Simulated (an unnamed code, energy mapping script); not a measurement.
# EuCd2As2: exchange couplings from total energies, part 2 of 3

Wanted: the magnetic order of EuCd2As2, its couplings and an estimate of its ordering temperature, by PBE+U (6 eV).

PBE with U = 6 eV on Eu f, ortho-atomic projectors; plane waves, U on orthogonalised atomic orbitals unless named otherwise, collinear spin, no spin–orbit coupling.

So far. Step 4 (Run 1 (parallel; cell A, 10 atoms)): The run ends ferromagnetic.

## (5) Order 2: compensated +−, cell A of 10 atoms

This order reverses 4 of the 6 neighbours at 4.47 Å and 0 of the 2 neighbours at 7.28 Å, counted for an average magnetic atom.

input.yaml reads:

```yaml
crystal:
  lattice:
    - [-4.470369844, 0.0, 0.0]
    - [0.0, 0.0, -7.27756699]
    - [0.0, -7.742907698, 0.0]
  atoms:
    - { symbol: Eu, position: [0.5, 0.0, 0.5], spin: 7.0 }
    - { symbol: Eu, position: [0.0, 0.0, 0.0], spin: -7.0 }
    - { symbol: Cd, position: [0.0, 0.6347575, 0.333333334] }
    - { symbol: Cd, position: [0.499999999, 0.6347575, 0.833333334] }
    - { symbol: Cd, position: [0.500000001, 0.3652425, 0.166666666] }
    - { symbol: Cd, position: [0.0, 0.3652425, 0.666666666] }
    - { symbol: As, position: [0.0, 0.24426205, 0.333333334] }
    - { symbol: As, position: [0.499999999, 0.24426205, 0.833333334] }
    - { symbol: As, position: [0.500000001, 0.75573795, 0.166666666] }
    - { symbol: As, position: [0.0, 0.75573795, 0.666666666] }
magnetization:
  spin_polarized: true
kpoints:
  mp_grid: { grid: [7, 4, 4] }
hamiltonian:
  xc: pbe
  hubbard:
    sites:
      - { species: Eu, l: f, u_eff: 6.0 }
      - { site: 0, l: f, u_eff: 6.0, starting_ns: [{ spin: up, occupation_matrix: eu1_major }, { spin: down, occupation_matrix: eu1_minor }] }
      - { site: 1, l: f, u_eff: 6.0, starting_ns: [{ spin: up, occupation_matrix: eu1_minor }, { spin: down, occupation_matrix: eu1_major }] }
    projectors: ortho-atomic
    occupation_matrices:
      eu1_major:
        matrix:
          - [0.995, 0.0, 0.0, 0.0, 0.0, 0.0, 0.002]
          - [0.0, 0.994, 0.0, 0.0, -0.002, 0.0, 0.0]
          - [0.0, 0.0, 0.994, -0.002, 0.0, 0.0, 0.0]
          - [0.0, 0.0, -0.002, 0.993, 0.0, 0.0, 0.0]
          - [0.0, -0.002, 0.0, 0.0, 0.993, 0.0, 0.0]
          - [0.0, 0.0, 0.0, 0.0, 0.0, 0.996, 0.0]
          - [0.002, 0.0, 0.0, 0.0, 0.0, 0.0, 0.993]
      eu1_minor:
        matrix:
          - [0.002, 0.0, 0.0, 0.0, 0.0, 0.0, -0.001]
          - [0.0, 0.001, 0.0, 0.0, 0.0, 0.0, 0.0]
          - [0.0, 0.0, 0.001, 0.0, 0.0, 0.0, 0.0]
          - [0.0, 0.0, 0.0, 0.002, 0.0, 0.0, 0.0]
          - [0.0, 0.0, 0.0, 0.0, 0.002, 0.0, 0.0]
          - [0.0, 0.0, 0.0, 0.0, 0.0, 0.001, 0.0]
          - [-0.001, 0.0, 0.0, 0.0, 0.0, 0.0, 0.002]
scf:
  occupations: { method: fermi_dirac, width: 0.1 }
output:
  eigenvalues: true
  write_density: true
  write_potential: true
  elf: true
  volumetric_format: npy
```

Run with:

```sh
$ dft run input.yaml --threads 4 --pin off --max-ram 8192MiB --backend cpu --events-out ev --progress --plain --runs-dir out
```

Numbers of over 12 decimals in the logs are rounded to 6 here.

Output:

```text
[...]
Crystal: 10 atoms, lattice volume = 251.903 Å³
Basis set: ecut = 420 eV, 4943 PW (Γ)
Bands: 113, of which v1, the nominal top of the filled ones, is band 87 counted from 1 (86 counted from 0)
Symmetry: 4 space group operations
[...]
k-points: 40 of 112
[...]
Starting moments: Σ|m| = 14 μB on 2 of 10 sites
Starting magnetic order: antiferromagnet; a translation exchanges its spin sublattices: spin-degenerate at every k-point
[...]
SCF iter   1: F=—  HF=-69980.733692 eV  |F-HF|=—  |Δ(HF+E_count)|=         —  Δρ=1.64e-1 (↑1.64e-1 ↓1.64e-1)  dr2=1.86e1  dr2_m=6.00e1  M=0.000 μB ∫|m|=14.971 μB  β_m=1.00  ethr=3.10e-3  ⟨swp⟩=5.8  Hψ=14984  notcnv=0  defer=32
[...]
SCF iter  14: F=-69981.143490 eV  HF=-69981.143490 eV  |F-HF|=7.77e-9  |Δ(HF+E_count)|=   7.54e-8  Δρ=9.35e-7 (↑9.35e-7 ↓9.35e-7)  dr2=8.64e-9  dr2_m=4.33e-10  M=0.000 μB ∫|m|=14.284 μB  ethr=5.75e-11  ⟨swp⟩=13.1  Hψ=20883  notcnv=0
SCF 1 converged in 14 iterations: F = -69981.143490 eV  dr2 = 8.64e-9
[...]
SCF converged after 14 iterations
Magnetization: 0.0000 μB (87.0000 up, 87.0000 down)
Absolute magnetization: 14.2872 μB (∫|ρ↑−ρ↓|, with the PAW one-centre terms)
[...]
Per-site moments (μB) at R_I (Å): [(6.913881, 1.292737), (-6.913881, 1.292737), (0.00248081, 1.124892), (-0.00248081, 1.124892), (-0.00248081, 1.124892), (0.00248081, 1.124892), (-0.0037683, 1.124892), (0.0037683, 1.124892), (0.0037683, 1.124892), (-0.0037683, 1.124892)]
Free energy (F): -69981.143490 eV
[...]
Internal energy: -69981.133442 eV  (E = F + TS)
E sigma→0 (E₀):  -69981.138466 eV
Entropy (-TS):   -0.010047 eV (-1.005 meV/atom)
Fermi energy:    11.368512 eV
[...]
--- Specified on-site occupations, and those of the state reported ---
  electrons in the specified blocks: 13.9380 specified, 13.9412 found
[...]
--- Band table (eV; the first three rows and the last of 80) ---
  k-point 0 ↑: bands = [... 83 lower, 9.7491, 11.1194, 11.2479, 11.2509, 11.3433, 11.8191, 12.0653, 13.4341, ... 22 higher]
  k-point 1 ↑: bands = [... 83 lower, 9.8931, 10.0392, 10.9283, 11.0328, 12.1045, 12.2244, 12.4430, 13.4110, ... 22 higher]
  k-point 2 ↑: bands = [... 83 lower, 10.1726, 10.2142, 10.4723, 10.4813, 12.4022, 12.6587, 12.8587, 12.9751, ... 22 higher]
  k-point 39 ↓: bands = [... 83 lower, 10.2437, 10.2655, 10.3684, 10.3975, 12.4218, 12.4348, 12.9009, 13.0117, ... 22 higher]
Occupation matrices written to <dir>
```

Elapsed: 35 s, on 4 threads of Arm Neoverse V1, shared host; peak memory 2 GiB.

Spin moment in the sphere by atom:

```
atom  spin moment in the sphere (μB)
 Eu1                            6.91
 Eu2                           -6.91
 Cd3                            0.00
 Cd4                            0.00
 Cd5                            0.00
 Cd6                            0.00
 As7                            0.00
 As8                            0.00
 As9                            0.00
As10                            0.00
```

The run ends antiferromagnetic, 2.10 meV a magnetic atom above the parallel order of its cell (energies taken at zero occupation width, not the printed F).

Spin density in the bc plane at fractional x = 0.000, with atoms of Eu and Cd and As within 0.2 Å of it.

Ten even steps from '_' (-15 e/Å³) to '@' (0 e/Å³), each cell a mean:
```
--##@@@@@@@@@@@@@@@@@@@@@@@@@@@@@@@@@@++
%%@@@@@@@@@@@@@@@@@@@@@@@@@@@@@@@@@@@@@@
@@@@@@@@@@@@@@@@@@@@@@@@@@@@@@@@@@@@@@@@
@@@@@@@@@@@@@@@@@@@@@@@@@@@@@@@@@@@@@@@@
@@@@@@@@@@@@@@@@@@@@@@@@@@@@@@@@@@@@@@@@
@@@@@@@@@@@@@@@@@@@@@@@@@@@@@@@@@@@@@@@@
@@@@@@@@@@@@@@@@@@@@@@@@@@@@@@@@@@@@@@@@
@@@@@@@@@@@@@@@@@@@@@@@@@@@@@@@@@@@@@@@@
@@@@@@@@@@@@@@@@@@@@@@@@@@@@@@@@@@@@@@@@
@@@@@@@@@@@@@@@@@@@@@@@@@@@@@@@@@@@@@@@@
@@@@@@@@@@@@@@@@@@@@@@@@@@@@@@@@@@@@@@@@
@@@@@@@@@@@@@@@@@@@@@@@@@@@@@@@@@@@@@@@@
@@@@@@@@@@@@@@@@@@@@@@@@@@@@@@@@@@@@@@@@
@@@@@@@@@@@@@@@@@@@@@@@@@@@@@@@@@@@@@@@@
@@@@@@@@@@@@@@@@@@@@@@@@@@@@@@@@@@@@@@@@
@@@@@@@@@@@@@@@@@@@@@@@@@@@@@@@@@@@@@@@@
@@@@@@@@@@@@@@@@@@@@@@@@@@@@@@@@@@@@@@@@
@@@@@@@@@@@@@@@@@@@@@@@@@@@@@@@@@@@@@@@@
@@@@@@@@@@@@@@@@@@@@@@@@@@@@@@@@@@@@@@@@
**%%@@@@@@@@@@@@@@@@@@@@@@@@@@@@@@@@@@##
__**@@@@@@@@@@@@@@@@@@@@@@@@@@@@@@@@%%--
```
Columns run along b (7.3 Å), rows up along c (7.7 Å). Atoms in or near the plane, at fractional coordinates: Eu at (0.00, 0.00), Cd at (0.63, 0.33), Cd at (0.37, 0.67), As at (0.24, 0.33), As at (0.76, 0.67).

ELF in the bc plane at fractional x = 0.000, with atoms of Eu and Cd and As within 0.2 Å of it. It is the smooth field of the valence electrons, not physical close to the nuclei.

Ten even steps from '0' (0.01) to '9' (0.87), each cell a mean:
```
38730000000000001586
88510000000001110378
54100111110123442135
10001122211246676421
00011234321366677762
20012357632366446786
20112479842465223787
20112468742476324786
10122245421367667885
11344222211346777763
13677653221122356531
25887776521233222211
47874357622466422101
58862236623699632101
47863246622588532101
26876667522355321100
02577776421222211000
32135654211111110013
87311221000011100157
78720000000000000488
06830000000000001683
```
Columns run along b (7.3 Å), rows up along c (7.7 Å). Atoms in or near the plane, at fractional coordinates: Eu at (0.00, 0.00), Cd at (0.63, 0.33), Cd at (0.37, 0.67), As at (0.24, 0.33), As at (0.76, 0.67).

## (6) Run 3 (parallel; cell B, 10 atoms)

A new cell needs its own zero of energy.

This run holds the same structure in another cell (b 7.278 → 7.743 Å, c 7.743 → 8.541 Å, α 90.0 → 117.0°, β 90.0 → 105.2°).

input.yaml reads:

```yaml
crystal:
  lattice:
    - [-4.470369844, 0.0, 0.0]
    - [0.0, 7.742907698, 0.0]
    - [2.235184922, -3.871453849, -7.27756699]
  atoms:
    - { symbol: Eu, position: [0.0, 0.0, 0.0], spin: 7.0 }
    - { symbol: Eu, position: [0.5, 0.5, 0.0], spin: 7.0 }
    - { symbol: Cd, position: [0.31737875, 0.984045416, 0.6347575] }
    - { symbol: Cd, position: [0.81737875, 0.484045417, 0.6347575] }
    - { symbol: Cd, position: [0.68262125, 0.015954584, 0.3652425] }
    - { symbol: Cd, position: [0.18262125, 0.515954583, 0.3652425] }
    - { symbol: As, position: [0.122131024, 0.788797692, 0.24426205] }
    - { symbol: As, position: [0.622131025, 0.288797692, 0.24426205] }
    - { symbol: As, position: [0.877868975, 0.211202308, 0.75573795] }
    - { symbol: As, position: [0.377868975, 0.711202308, 0.75573795] }
magnetization:
  spin_polarized: true
kpoints:
  mp_grid: { grid: [7, 5, 7] }
hamiltonian:
  xc: pbe
  hubbard:
    sites:
      - { species: Eu, l: f, u_eff: 6.0 }
      - { site: 0, l: f, u_eff: 6.0, starting_ns: [{ spin: up, occupation_matrix: eu1_major }, { spin: down, occupation_matrix: eu1_minor }] }
      - { site: 1, l: f, u_eff: 6.0, starting_ns: [{ spin: up, occupation_matrix: eu1_major }, { spin: down, occupation_matrix: eu1_minor }] }
    projectors: ortho-atomic
    occupation_matrices:
      eu1_major:
        matrix:
          - [0.995, 0.0, 0.0, 0.0, 0.0, 0.0, 0.002]
          - [0.0, 0.994, 0.0, 0.0, -0.002, 0.0, 0.0]
          - [0.0, 0.0, 0.994, -0.002, 0.0, 0.0, 0.0]
          - [0.0, 0.0, -0.002, 0.993, 0.0, 0.0, 0.0]
          - [0.0, -0.002, 0.0, 0.0, 0.993, 0.0, 0.0]
          - [0.0, 0.0, 0.0, 0.0, 0.0, 0.996, 0.0]
          - [0.002, 0.0, 0.0, 0.0, 0.0, 0.0, 0.993]
      eu1_minor:
        matrix:
          - [0.002, 0.0, 0.0, 0.0, 0.0, 0.0, -0.001]
          - [0.0, 0.001, 0.0, 0.0, 0.0, 0.0, 0.0]
          - [0.0, 0.0, 0.001, 0.0, 0.0, 0.0, 0.0]
          - [0.0, 0.0, 0.0, 0.002, 0.0, 0.0, 0.0]
          - [0.0, 0.0, 0.0, 0.0, 0.002, 0.0, 0.0]
          - [0.0, 0.0, 0.0, 0.0, 0.0, 0.001, 0.0]
          - [-0.001, 0.0, 0.0, 0.0, 0.0, 0.0, 0.002]
scf:
  occupations: { method: fermi_dirac, width: 0.1 }
output:
  eigenvalues: true
```

Output:

```text
[...]
Crystal: 10 atoms, lattice volume = 251.903 Å³
Basis set: ecut = 420 eV, 4947 PW (Γ)
Bands: 113, of which v1, the nominal top of the filled ones, is band 87 counted from 1 (86 counted from 0)
Symmetry: 8 space group operations
[...]
k-points: 72 of 245
[...]
Starting moments: Σ|m| = 14 μB on 2 of 10 sites
[...]
k-point 1 ↑: bands = [... 83 lower, 9.4928, 9.4976, 9.5189, 9.5401, 9.7313, 9.7314, 10.2692, 10.3413, ... 22 higher]
  k-point 2 ↑: bands = [... 83 lower, 9.4922, 9.4986, 9.5158, 9.5401, 9.8195, 9.8677, 9.8679, 10.0219, ... 22 higher]
  k-point 71 ↓: bands = [... 83 lower, 13.2497, 13.6401, 14.1150, 14.1284, 14.3205, 15.3019, 15.5934, 16.3644, ... 22 higher]
Occupation matrices written to <dir>
[key lines of the parts left out:]
SCF converged after 15 iterations
Magnetization: 13.9885 μB (93.9943 up, 80.0057 down)
Free energy (F): -69981.149040 eV
Fermi energy:    11.414181 eV
```

Elapsed: 100 s, on 4 threads; peak memory 3.2 GiB; 6.4 min of CPU time.

The run ends ferromagnetic. For each magnetic atom its energy differs from the parallel run of the first cell by -1.02 meV, an error that one common reference would have brought in.

## (7) Compensated +− start in cell B (10 atoms)

This order reverses 4 of the 6 neighbours at 4.47 Å and 2 of the 2 neighbours at 7.28 Å, counted for an average magnetic atom.

input.yaml: that of step 6 with these lines changed.

```diff
@@ -7,3 +7,3 @@
     - { symbol: Eu, position: [0.0, 0.0, 0.0], spin: 7.0 }
-    - { symbol: Eu, position: [0.5, 0.5, 0.0], spin: 7.0 }
+    - { symbol: Eu, position: [0.5, 0.5, 0.0], spin: -7.0 }
     - { symbol: Cd, position: [0.31737875, 0.984045416, 0.6347575] }
@@ -26,3 +26,3 @@
       - { site: 0, l: f, u_eff: 6.0, starting_ns: [{ spin: up, occupation_matrix: eu1_major }, { spin: down, occupation_matrix: eu1_minor }] }
-      - { site: 1, l: f, u_eff: 6.0, starting_ns: [{ spin: up, occupation_matrix: eu1_major }, { spin: down, occupation_matrix: eu1_minor }] }
+      - { site: 1, l: f, u_eff: 6.0, starting_ns: [{ spin: up, occupation_matrix: eu1_minor }, { spin: down, occupation_matrix: eu1_major }] }
     projectors: ortho-atomic
```

Output:

```text
[...]
Crystal: 10 atoms, lattice volume = 251.903 Å³
Basis set: ecut = 420 eV, 4947 PW (Γ)
Bands: 113, of which v1, the nominal top of the filled ones, is band 87 counted from 1 (86 counted from 0)
Symmetry: 4 space group operations
[...]
k-points: 72 of 245
[...]
Starting moments: Σ|m| = 14 μB on 2 of 10 sites
[...]
k-point 1 ↑: bands = [... 83 lower, 10.2318, 10.5618, 11.1486, 11.1544, 11.5327, 12.1538, 12.3426, 12.9194, ... 22 higher]
  k-point 2 ↑: bands = [... 83 lower, 9.9486, 10.0533, 10.9199, 10.9241, 11.5459, 12.2046, 12.5828, 13.1663, ... 22 higher]
  k-point 71 ↓: bands = [... 83 lower, 9.7952, 9.9849, 10.1863, 10.2342, 12.3606, 12.5682, 12.8374, 13.1737, ... 22 higher]
Occupation matrices written to <dir>
[key lines of the parts left out:]
SCF converged after 14 iterations
Magnetization: -0.0000 μB (87.0000 up, 87.0000 down)
Free energy (F): -69981.144668 eV
Fermi energy:    11.384385 eV
```

Elapsed: 97 s, on 4 threads; peak memory 3.3 GiB; 6.4 min of CPU time.

The run ends antiferromagnetic, 2.14 meV a magnetic atom above the parallel order of its cell (energies taken at zero occupation width, not the printed F).

## (8) Parallel start in cell C (10 atoms)

A new cell needs its own zero of energy.

This run holds the same structure in another cell (b 7.743 → 4.470 Å, c 8.541 → 14.555 Å, α 117.0 → 90.0°, β 105.2 → 90.0°, γ 90.0 → 120.0°).

input.yaml reads:

```yaml
crystal:
  lattice:
    - [4.470369844, 0.0, 0.0]
    - [-2.235184922, 3.871453849, 0.0]
    - [0.0, 0.0, 14.55513398]
  atoms:
    - { symbol: Eu, position: [0.0, 0.0, 0.0], spin: 7.0 }
    - { symbol: Eu, position: [0.0, 0.0, 0.5], spin: 7.0 }
    - { symbol: Cd, position: [0.666666667, 0.333333333, 0.18262125] }
    - { symbol: Cd, position: [0.666666667, 0.333333333, 0.68262125] }
    - { symbol: Cd, position: [0.333333333, 0.666666667, 0.31737875] }
    - { symbol: Cd, position: [0.333333333, 0.666666667, 0.81737875] }
    - { symbol: As, position: [0.666666667, 0.333333333, 0.377868975] }
    - { symbol: As, position: [0.666666667, 0.333333333, 0.877868975] }
    - { symbol: As, position: [0.333333333, 0.666666667, 0.122131025] }
    - { symbol: As, position: [0.333333333, 0.666666667, 0.622131025] }
magnetization:
  spin_polarized: true
kpoints:
  mp_grid: { grid: [8, 8, 2] }
hamiltonian:
  xc: pbe
  hubbard:
    sites:
      - { species: Eu, l: f, u_eff: 6.0 }
      - { site: 0, l: f, u_eff: 6.0, starting_ns: [{ spin: up, occupation_matrix: eu1_major }, { spin: down, occupation_matrix: eu1_minor }] }
      - { site: 1, l: f, u_eff: 6.0, starting_ns: [{ spin: up, occupation_matrix: eu1_major }, { spin: down, occupation_matrix: eu1_minor }] }
    projectors: ortho-atomic
    occupation_matrices:
      eu1_major:
        matrix:
          - [0.995, 0.0, 0.0, 0.0, 0.0, 0.0, 0.002]
          - [0.0, 0.994, 0.0, 0.0, -0.002, 0.0, 0.0]
          - [0.0, 0.0, 0.994, -0.002, 0.0, 0.0, 0.0]
          - [0.0, 0.0, -0.002, 0.993, 0.0, 0.0, 0.0]
          - [0.0, -0.002, 0.0, 0.0, 0.993, 0.0, 0.0]
          - [0.0, 0.0, 0.0, 0.0, 0.0, 0.996, 0.0]
          - [0.002, 0.0, 0.0, 0.0, 0.0, 0.0, 0.993]
      eu1_minor:
        matrix:
          - [0.002, 0.0, 0.0, 0.0, 0.0, 0.0, -0.001]
          - [0.0, 0.001, 0.0, 0.0, 0.0, 0.0, 0.0]
          - [0.0, 0.0, 0.001, 0.0, 0.0, 0.0, 0.0]
          - [0.0, 0.0, 0.0, 0.002, 0.0, 0.0, 0.0]
          - [0.0, 0.0, 0.0, 0.0, 0.002, 0.0, 0.0]
          - [0.0, 0.0, 0.0, 0.0, 0.0, 0.001, 0.0]
          - [-0.001, 0.0, 0.0, 0.0, 0.0, 0.0, 0.002]
scf:
  occupations: { method: fermi_dirac, width: 0.1 }
output:
  eigenvalues: true
```

Output:

```text
[...]
Crystal: 10 atoms, lattice volume = 251.903 Å³
Basis set: ecut = 420 eV, 4975 PW (Γ)
Bands: 113, of which v1, the nominal top of the filled ones, is band 87 counted from 1 (86 counted from 0)
Symmetry: 24 space group operations
[...]
k-points: 20 of 128
[...]
Starting moments: Σ|m| = 14 μB on 2 of 10 sites
[...]
k-point 1 ↑: bands = [... 83 lower, 9.5397, 9.8299, 9.8299, 9.8299, 9.8299, 10.1609, 10.1609, 11.1102, ... 22 higher]
  k-point 2 ↑: bands = [... 83 lower, 9.5046, 9.5050, 9.5460, 9.7252, 9.8793, 9.9713, 10.0392, 10.1388, ... 22 higher]
  k-point 19 ↓: bands = [... 83 lower, 13.8120, 14.5181, 14.5181, 14.8346, 14.8346, 15.3175, 15.3175, 16.0023, ... 22 higher]
Occupation matrices written to <dir>
[key lines of the parts left out:]
SCF converged after 18 iterations
Magnetization: 13.9883 μB (93.9941 up, 80.0059 down)
Free energy (F): -69981.146920 eV
Fermi energy:    11.397932 eV
```

Wall time 35 s (4 threads); peak memory 1.5 GiB; 2.2 min of CPU time.

The run ends ferromagnetic. For each magnetic atom its energy differs from the parallel run of the first cell by 0.22 meV, an error that one common reference would have brought in.

## (9) Compensated +− start in cell C (10 atoms)

This order reverses 0 of the 6 neighbours at 4.47 Å and 2 of the 2 neighbours at 7.28 Å, counted for an average magnetic atom.

input.yaml: that of step 8 with these lines changed.

```diff
@@ -7,3 +7,3 @@
     - { symbol: Eu, position: [0.0, 0.0, 0.0], spin: 7.0 }
-    - { symbol: Eu, position: [0.0, 0.0, 0.5], spin: 7.0 }
+    - { symbol: Eu, position: [0.0, 0.0, 0.5], spin: -7.0 }
     - { symbol: Cd, position: [0.666666667, 0.333333333, 0.18262125] }
@@ -26,3 +26,3 @@
       - { site: 0, l: f, u_eff: 6.0, starting_ns: [{ spin: up, occupation_matrix: eu1_major }, { spin: down, occupation_matrix: eu1_minor }] }
-      - { site: 1, l: f, u_eff: 6.0, starting_ns: [{ spin: up, occupation_matrix: eu1_major }, { spin: down, occupation_matrix: eu1_minor }] }
+      - { site: 1, l: f, u_eff: 6.0, starting_ns: [{ spin: up, occupation_matrix: eu1_minor }, { spin: down, occupation_matrix: eu1_major }] }
     projectors: ortho-atomic
```

Output:

```text
[...]
Crystal: 10 atoms, lattice volume = 251.903 Å³
Basis set: ecut = 420 eV, 4975 PW (Γ)
Bands: 113, of which v1, the nominal top of the filled ones, is band 87 counted from 1 (86 counted from 0)
Symmetry: 12 space group operations
[...]
k-points: 20 of 128
[...]
Starting moments: Σ|m| = 14 μB on 2 of 10 sites
[...]
k-point 1 ↑: bands = [... 83 lower, 10.8304, 10.8304, 11.1202, 11.1202, 11.4991, 11.5994, 12.4995, 12.5097, ... 22 higher]
  k-point 2 ↑: bands = [... 83 lower, 10.1147, 10.4503, 10.9416, 11.0288, 12.1212, 12.3908, 12.4528, 13.0544, ... 22 higher]
  k-point 19 ↓: bands = [... 83 lower, 9.5525, 9.5831, 9.6251, 9.7714, 13.2293, 13.2886, 13.6905, 13.7064, ... 22 higher]
Occupation matrices written to <dir>
[key lines of the parts left out:]
SCF converged after 14 iterations
Magnetization: 0.0000 μB (87.0000 up, 87.0000 down)
Free energy (F): -69981.146462 eV
Fermi energy:    11.380599 eV
```

Wall time 16 s (4 threads); peak memory 1.5 GiB.

The run ends antiferromagnetic, 0.29 meV a magnetic atom above the parallel order of its cell (energies taken at zero occupation width, not the printed F).

[end of part 2 of 3]

[Logs and program files are shortened in this print: banners, set-up blocks, solver, clock and traceback lines can be left out without a mark of their own.]

[Logs are printed without paths, hosts, clocks, repeated set-up lines and the standing remarks that a program may print on its own settings, such as how far it seeks lower states.]

[Hosts, paths, dates, database ids (printed as entryN), source tags and the programs' standing remarks are cut or masked in the printed files.]

[Where a cell is said to come from a database of computed structures, the database is the Materials Project.]
